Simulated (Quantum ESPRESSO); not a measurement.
# Magnetic state of CaSi3Ir from several starts

A self-consistent run ends on one state, which hangs on the start. Several orders of CaSi3Ir are started in Quantum ESPRESSO and their energies compared.

Main program and level: Quantum ESPRESSO 7.5; LDA; plane waves with GBRV 1.5 LDA potentials, no spin-orbit coupling.

## Step 1: The starting structure

Symmetry: I4mm, No. 107, tetragonal system. Conventional cell: a = 4.189 Å, b = 4.189 Å, c = 9.887 Å, α = 90.00°, β = 90.00°, γ = 90.00°. Nearest to Ca lie 12 Si at 3.10 to 3.31 Å and 4 Ir at 3.30 Å. Nearest to Si lie 1 Ir at 2.35 Å and 4 Si at 2.57 Å and 4 Ca at 3.10 Å. Nearest to Si lie 2 Ir at 2.37 Å and 6 Si at 2.57 to 2.96 Å and 4 Ca at 3.17 to 3.31 Å. Ir has 5 Si at 2.35 to 2.37 Å and 4 Ca at 3.30 Å nearest. Farther neighbours are not listed.

The cell comes from Materials Project 2023-11-01, a database of computed structures, and need not be the stable phase.

## Step 2: Start 1: ferro +

The signs are those of the starting moments on the seeded atoms, the atoms that are given a moment.

Input file pw.in:

```
&CONTROL
  calculation = 'scf'
  prefix = 'pwscf'
  outdir = './tmp'
  pseudo_dir = './pseudo'
  disk_io = 'nowf'
/
&SYSTEM
  ibrav = 0
  celldm(1) = 8
  nat = 5
  ntyp = 3
  ecutwfc = 40
  ecutrho = 280
  nbnd = 28
  occupations = 'smearing'
  smearing = 'fd'
  degauss = 0.00734986
  nspin = 2
  starting_magnetization(1) = 0
  starting_magnetization(2) = 0
  starting_magnetization(3) = 0.0667
/
&ELECTRONS
  conv_thr = 1d-08
  electron_maxstep = 150
  mixing_beta = 0.3
/
ATOMIC_SPECIES
Ca     40.0780 ca_lda_v1.uspp.F.UPF
Si     28.0850 si_lda_v1.uspp.F.UPF
Ir    192.2170 ir_lda_v1.2.uspp.F.UPF
CELL_PARAMETERS alat
  -0.4947547005156    0.4947547005156    1.1676812460340
   0.4947547005156   -0.4947547005156    1.1676812460340
   0.4947547005156    0.4947547005156   -1.1676812460340
ATOMIC_POSITIONS crystal
Ca      0.9999746500    0.9999746500    0.0000000000
Si      0.4089519400    0.4089519400    0.0000000000
Si      0.2590425900    0.7590425900    0.5000000000
Si      0.7590425900    0.2590425900    0.5000000000
Ir      0.6471182400    0.6471182400    0.0000000000
K_POINTS automatic
8 8 8 0 0 0
```

Started as:

```console
$ OMP_NUM_THREADS=1 mpirun -n 4 pw.x -nk 4 -in pw.in > pw.out
```

Output:

```text
Program PWSCF v.7.5 starts

     Message from routine setup:
     using ibrav=0 with symmetry is DISCOURAGED, use correct ibrav instead

     K-points division:     npool     =       4
     Subspace diagonalization in iterative solution of the eigenvalue problem:

     G-vector sticks info
     --------------------
     sticks:   dense  smooth     PW     G-vecs:    dense   smooth      PW
     Sum        2321    1327    459                46241    20021    4151

     Using Slab Decomposition

     bravais-lattice index     =            0
     lattice parameter (alat)  =       8.0000  a.u.
     unit-cell volume          =     585.3749 (a.u.)^3
     number of atoms/cell      =            5
     number of atomic types    =            3
     number of electrons       =        37.00
     number of Kohn-Sham states=           28
     kinetic-energy cutoff     =      40.0000  Ry
     charge density cutoff     =     280.0000  Ry
     scf convergence threshold =      1.0E-08
     mixing beta               =       0.3000
     number of iterations used =            8  plain     mixing
     Exchange-correlation= SLA  PZ   NOGX NOGC
                           (   1   1   0   0   0   0   0)

     celldm(1)=   8.000000  celldm(2)=   0.000000  celldm(3)=   0.000000
     celldm(4)=   0.000000  celldm(5)=   0.000000  celldm(6)=   0.000000

     crystal axes: (cart. coord. in units of alat)
               a(1) = (  -0.494755   0.494755   1.167681 )
               a(2) = (   0.494755  -0.494755   1.167681 )
               a(3) = (   0.494755   0.494755  -1.167681 )

     reciprocal axes: (cart. coord. in units 2 pi/alat)
               b(1) = (  0.000000  1.010602  0.428199 )
               b(2) = (  1.010602  0.000000  0.428199 )
               b(3) = (  1.010602  1.010602  0.000000 )

     PseudoPot. # 1 for Ca read from file:
     ca_lda_v1.uspp.F.UPF
     Pseudo is Ultrasoft + core correction, Zval = 10.0
     Generated by new atomic code, or converted to UPF format
     Using radial grid of  845 points,  6 beta functions with:
                l(1) =   0
                l(2) =   0
                l(3) =   1
                l(4) =   1
                l(5) =   2
                l(6) =   2
     Q(r) pseudized with  8 coefficients,  rinner =    1.500   1.500   1.500
                                                       1.500   1.500

     PseudoPot. # 2 for Si read from file:
     si_lda_v1.uspp.F.UPF
     Pseudo is Ultrasoft + core correction, Zval =  4.0
     Generated by new atomic code, or converted to UPF format
     Using radial grid of  899 points,  6 beta functions with:
                l(1) =   0
                l(2) =   0
                l(3) =   1
                l(4) =   1
                l(5) =   2
                l(6) =   2
     Q(r) pseudized with  8 coefficients,  rinner =    0.900   0.900   0.900
                                                       0.900   0.900

     PseudoPot. # 3 for Ir read from file:
     ir_lda_v1.2.uspp.F.UPF
     Pseudo is Ultrasoft + core correction, Zval = 15.0
     Generated by new atomic code, or converted to UPF format
     Using radial grid of  983 points,  7 beta functions with:
                l(1) =   0
                l(2) =   0
                l(3) =   1
                l(4) =   1
                l(5) =   1
                l(6) =   2
                l(7) =   2
     Q(r) pseudized with  8 coefficients,  rinner =    1.400   1.400   1.400
                                                       1.400   1.400

     atomic species   valence    mass     pseudopotential
     Ca               10.00    40.07800     Ca( 1.00)
     Si                4.00    28.08500     Si( 1.00)
     Ir               15.00   192.21700     Ir( 1.00)

     Starting magnetic structure
     atomic species   magnetization
     Ca              0.000
     Si              0.000
     Ir              0.067

      8 Sym. Ops. (no inversion) found

   Cartesian axes

     site n.     atom                  positions (alat units)
         1        Ca     tau(   1) = (   0.0000000  -0.0000000   2.3353033  )
         2        Si     tau(   2) = (   0.0000000  -0.0000000   0.9550510  )
         3        Si     tau(   3) = (   0.4947547   0.0000000   0.6049583  )
         4        Si     tau(   4) = (   0.0000000   0.4947547   0.6049583  )
         5        Ir     tau(   5) = (   0.0000000   0.0000000   1.5112557  )

     number of k points=    59  Fermi-Dirac smearing, width (Ry)=  0.0073
                       cart. coord. in units 2pi/alat
        k(    1) = (   0.0000000   0.0000000   0.0000000), wk =   0.0019531
        k(    2) = (   0.1263252   0.1263252   0.0000000), wk =   0.0078125
        k(    3) = (   0.2526505   0.2526505   0.0000000), wk =   0.0078125
        k(    4) = (   0.3789757   0.3789757   0.0000000), wk =   0.0078125
        k(    5) = (  -0.5053009  -0.5053009   0.0000000), wk =   0.0039062
        [... 54 further k-points ...]

     Dense  grid:    46241 G-vectors     FFT dimensions: (  60,  60,  60)

     Smooth grid:    20021 G-vectors     FFT dimensions: (  45,  45,  45)

     Generating pointlists ...
     new r_m :   0.3016 (alat units)  2.4132 (a.u.) for type    1
     new r_m :   0.2294 (alat units)  1.8355 (a.u.) for type    2
     new r_m :   0.2294 (alat units)  1.8355 (a.u.) for type    3

     Initial potential from superposition of free atoms

     starting charge      36.4934, renormalised to      37.0000

     negative rho (up, down):  1.902E-01 1.662E-01
     Starting wfcs are   34 randomized atomic wfcs

     Self-consistent Calculation

     iteration #  1     ecut=    40.00 Ry     beta= 0.30
     Davidson diagonalization with overlap
     ethr =  1.00E-02,  avg # of iterations =  3.4

     negative rho (up, down):  1.709E-01 1.519E-01

     total energy              =    -285.43717871 Ry
     estimated scf accuracy    <       1.78271204 Ry

     total magnetization       =     0.23 Bohr mag/cell
     absolute magnetization    =     0.34 Bohr mag/cell

     iteration #  2     ecut=    40.00 Ry     beta= 0.30
     Davidson diagonalization with overlap
     ethr =  4.82E-03,  avg # of iterations =  2.0

     negative rho (up, down):  1.705E-01 1.543E-01

     total energy              =    -285.87330987 Ry
     estimated scf accuracy    <       0.74837661 Ry

     total magnetization       =     0.07 Bohr mag/cell
     absolute magnetization    =     0.13 Bohr mag/cell

     iteration #  3     ecut=    40.00 Ry     beta= 0.30
     Davidson diagonalization with overlap
     ethr =  2.02E-03,  avg # of iterations =  1.0

     negative rho (up, down):  1.617E-01 1.527E-01

     total energy              =    -285.92920261 Ry
     estimated scf accuracy    <       0.04956134 Ry

     total magnetization       =     0.08 Bohr mag/cell
     absolute magnetization    =     0.15 Bohr mag/cell

     [... further iterations left out ...]

     iteration #  9     ecut=    40.00 Ry     beta= 0.30
     Davidson diagonalization with overlap
     ethr =  2.66E-08,  avg # of iterations =  2.9

     negative rho (up, down):  1.546E-01 1.545E-01

     total energy              =    -285.94149555 Ry
     estimated scf accuracy    <       0.00003607 Ry

     total magnetization       =     0.00 Bohr mag/cell
     absolute magnetization    =     0.00 Bohr mag/cell

     iteration # 10     ecut=    40.00 Ry     beta= 0.30
     Davidson diagonalization with overlap
     ethr =  2.66E-08,  avg # of iterations =  2.1

     negative rho (up, down):  1.546E-01 1.545E-01

     total energy              =    -285.94150317 Ry
     estimated scf accuracy    <       0.00000279 Ry

     total magnetization       =    -0.00 Bohr mag/cell
     absolute magnetization    =     0.00 Bohr mag/cell

     iteration # 11     ecut=    40.00 Ry     beta= 0.30
     Davidson diagonalization with overlap
     ethr =  7.54E-09,  avg # of iterations =  1.1

     negative rho (up, down):  1.546E-01 1.545E-01

     total energy              =    -285.94150312 Ry
     estimated scf accuracy    <       0.00000072 Ry

     total magnetization       =    -0.00 Bohr mag/cell
     absolute magnetization    =     0.00 Bohr mag/cell

     iteration # 12     ecut=    40.00 Ry     beta= 0.30
     Davidson diagonalization with overlap
     ethr =  1.95E-09,  avg # of iterations =  2.0

     negative rho (up, down):  1.545E-01 1.545E-01

     Magnetic moment per site  (integrated on atomic sphere of radius R)
     atom   1 (R=0.302)  charge=  8.5483  magn= -0.0000
     atom   2 (R=0.229)  charge=  1.8238  magn= -0.0000
     atom   3 (R=0.229)  charge=  1.8122  magn= -0.0000
     atom   4 (R=0.229)  charge=  1.8122  magn= -0.0000
     atom   5 (R=0.229)  charge= 11.5922  magn=  0.0000

     End of self-consistent calculation

     Number of k-points >= 100: set verbosity='high' to print the bands.

     the Fermi energy is    11.1878 ev

!    total energy              =    -285.94150323 Ry
     estimated scf accuracy    <          6.0E-09 Ry
     smearing contrib. (-TS)   =      -0.00452278 Ry
     internal energy E=F+TS    =    -285.93698045 Ry

     The total energy is F=E-TS. E is the sum of the following terms:
     one-electron contribution =     -82.62748808 Ry
     hartree contribution      =      59.18740034 Ry
     xc contribution           =     -75.23246690 Ry
     ewald contribution        =    -187.26442581 Ry

     total magnetization       =    -0.00 Bohr mag/cell
     absolute magnetization    =     0.00 Bohr mag/cell

     convergence has been achieved in  12 iterations

=------------------------------------------------------------------------------=
   JOB DONE.
=------------------------------------------------------------------------------=
```

It took 2.5 min on 4 MPI ranks of Arm Neoverse N1, shared host; peak memory 0.72 GiB; 9.8 min of CPU time.

The spin moment in the atom's sphere vanishes on all atoms.

Numbers from this step:

| Quantity | Value |
| --- | --- |
| smearing term TS | 0.06154 eV |
| magnetization | 0 μB |
| absolute magnetization | 0 μB |
| final state | non-magnetic |

Valence density in the ac plane of the conventional cell at fractional y = 0.000, with atoms of Ca and Si and Ir within 0.2 Å of it. It is the smooth field of the valence electrons, not physical close to the nuclei.

Values in units of 1e0 e/Å³, 24 rows by 14 columns, each cell a mean:
```
 4.1  4.0  1.7  0.4  0.1  0.1  0.1  0.1  0.1  0.1  0.2  0.8  2.8  4.4
 2.1  1.4  0.5  0.2  0.1  0.1  0.1  0.1  0.1  0.1  0.1  0.3  0.9  1.8
 0.2  0.2  0.1  0.1  0.1  0.2  0.2  0.2  0.2  0.2  0.1  0.1  0.1  0.2
 0.1  0.1  0.1  0.2  0.2  0.3  0.4  0.4  0.3  0.3  0.2  0.1  0.1  0.1
 0.2  0.2  0.2  0.3  0.3  0.3  0.2  0.3  0.3  0.3  0.3  0.2  0.2  0.2
 0.5  0.4  0.4  0.4  0.4  0.3  0.7  1.6  0.2  0.4  0.4  0.4  0.4  0.5
 3.1  2.0  1.0  0.7  0.6  0.4  0.2  0.3  0.3  0.5  0.6  0.8  1.4  2.6
 2.9  5.7  2.7  0.9  0.6  0.5  0.4  0.4  0.4  0.5  0.7  1.5  4.3  5.1
-5.8  5.4  3.4  1.0  0.4  0.3  0.2  0.2  0.3  0.3  0.6  1.7  5.3  1.2
 5.3  4.3  1.7  0.6  0.3  0.2  0.1  0.1  0.1  0.2  0.4  0.9  2.8  5.2
 1.3  1.0  0.6  0.3  0.2  0.1  0.1  0.1  0.1  0.1  0.2  0.4  0.7  1.2
 0.6  0.5  0.4  0.2  0.1  0.1  0.1  0.1  0.1  0.1  0.2  0.3  0.4  0.6
 0.4  0.4  0.4  0.3  0.2  0.1  0.1  0.1  0.1  0.1  0.2  0.3  0.4  0.4
 1.0  0.2  0.3  0.3  0.2  0.2  0.1  0.1  0.1  0.2  0.3  0.3  0.3  0.4
 1.0  0.2  0.4  0.4  0.3  0.3  0.2  0.2  0.2  0.3  0.3  0.4  0.3  0.4
 0.3  0.4  0.4  0.4  0.4  0.4  0.4  0.4  0.4  0.4  0.4  0.4  0.4  0.3
 0.3  0.3  0.3  0.3  0.4  0.4  0.2  0.3  0.3  0.4  0.4  0.3  0.3  0.3
 0.2  0.2  0.2  0.3  0.3  0.2  0.7  1.6  0.2  0.3  0.3  0.2  0.2  0.2
 0.1  0.1  0.1  0.2  0.3  0.3  0.2  0.3  0.2  0.3  0.2  0.2  0.1  0.1
 0.1  0.1  0.1  0.1  0.2  0.3  0.3  0.4  0.3  0.3  0.2  0.1  0.1  0.1
 0.1  0.1  0.1  0.1  0.1  0.2  0.2  0.2  0.2  0.2  0.1  0.1  0.1  0.1
 0.5  0.4  0.2  0.1  0.1  0.1  0.1  0.1  0.1  0.1  0.1  0.1  0.3  0.5
 3.6  2.5  0.9  0.2  0.1  0.1  0.1  0.1  0.1  0.1  0.1  0.5  1.6  3.2
 3.1  4.5  2.1  0.5  0.1  0.1  0.1  0.1  0.1  0.1  0.2  1.0  3.4  4.2
```
Columns run along a (4.2 Å), rows up along c (9.9 Å), edges of the conventional cell, whose origin can differ from the input's. Atoms in or near the plane, at fractional coordinates: Ca at (0.00, 0.00), Si at (0.00, 0.41), Si at (0.50, 0.26), Si at (0.50, 0.76), Ir at (0.00, 0.65).

(Continued in part 2 of 2.)

[Logs and program files are shortened in this print: banners, set-up blocks, solver, clock and traceback lines can be left out without a mark of their own.]

[Logs are printed without paths, hosts, clocks, repeated set-up lines and the standing remarks that a program may print on its own settings, such as how far it seeks lower states.]

[Hosts, paths, dates, database ids (printed as entryN), source tags and the programs' standing remarks are cut or masked in the printed files.]

[Where a cell is said to come from a database of computed structures, the database is the Materials Project.]
